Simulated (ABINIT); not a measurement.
Two runs on AlN (F-43m).

Symmetry: F-43m, No. 216, cubic system. The conventional cell has a = 4.368 Å, b = 4.368 Å, c = 4.368 Å, α = 90.00°, β = 90.00°, γ = 90.00°. Nearest to Al lie 4 N at 1.89 Å. N has 4 Al at 1.89 Å nearest. Farther neighbours and most contacts between anions are not listed.

```cif
data_structure
_symmetry_space_group_name_H-M 'P 1'
_symmetry_Int_Tables_number 1
_cell_length_a 3.0886
_cell_length_b 3.0886
_cell_length_c 3.0886
_cell_angle_alpha 60.000
_cell_angle_beta 60.000
_cell_angle_gamma 60.000
_cell_volume 20.83
loop_
_atom_site_label
_atom_site_type_symbol
_atom_site_fract_x
_atom_site_fract_y
_atom_site_fract_z
_atom_site_occupancy
Al1 Al 0.00000 0.00000 0.00000 1
N2 N 0.75000 0.75000 0.75000 1
```

The cell and positions are those that the Materials Project relaxed with its own functionals (PBE, PBE+U or r2SCAN), kept fixed. This is not the form that AlN usually takes at ambient conditions.

The first (ABINIT, G0W0 on LDA, norm-conserving files, 6×6×6 mesh, 104 bands, screening to 244.9 eV, Godby-Needs plasmon pole) moved the gap on the mesh from 3.26 eV to 4.75 eV.

Q: What gap does the second give (ABINIT, evGW on LDA, norm-conserving files, 6×6×6 mesh, 104 bands, screening to 244.9 eV, Godby-Needs plasmon pole, carried to self-consistency)?

5.52 eV, that is +0.77 eV from the first. Updating W too weakens the screening and widens the gap further.

In the updated screening the q = 0 part is built from Kohn-Sham bands under a rigid shift, the other q from the quasiparticle levels.

Wall times in the study that this comes from, which may hold more runs than are used here (ABINIT, LDA, AlN, 2 atoms, cutoff 36 Ha), all on 4 MPI ranks of Arm Neoverse V2, shared host:

| run | k-mesh | bands | screening cutoff | frequencies | runs | wall time |
| --- | --- | --- | --- | --- | --- | --- |
| SCF | 8×8×8 | – | – | – | 1 | 3.5 s |
| states at fixed density | 6×6×6 | 112 | – | – | 1 | 11 s |
| screening | 6×6×6 | 104 | 9 Ha | plasmon pole | 1 | 34 s |
| G0W0 self-energy | 6×6×6 | 104 | 9 Ha | plasmon pole | 1 | 13 s |
| screening, one cycle | 6×6×6 | 104 | 9 Ha | plasmon pole | 6 | 3.2 to 36 s each |
| evGW self-energy, one cycle | 6×6×6 | 104 | 9 Ha | plasmon pole | 3 | 8.6 min each |

Each time is that of one step. Some steps read the files of earlier runs, which need not all be listed here.

[Paths, hosts, dates, memory and timing lines, banners, echoed tables and standing remarks are left out of the program output.]

[Logs are printed without paths, hosts, clocks, repeated set-up lines and the standing remarks that a program may print on its own settings, such as how far it seeks lower states.]

[Runs of the session that timed out or met a known fault of the program may be left out.]

[Hosts, paths, dates, database ids (printed as entryN), source tags and the programs' standing remarks are cut or masked in the printed files.]

[G0W0 gaps are taken among the corrected bands and points alone; a level outside them can change the order at an edge.]

[Where the unnamed code stands beside ABINIT at settings called matched, ABINIT's density can come from a denser mesh and the files from another edition; pairs whose starting gaps differed by over 0.03 eV were left out, so agreement reads better than it is.]
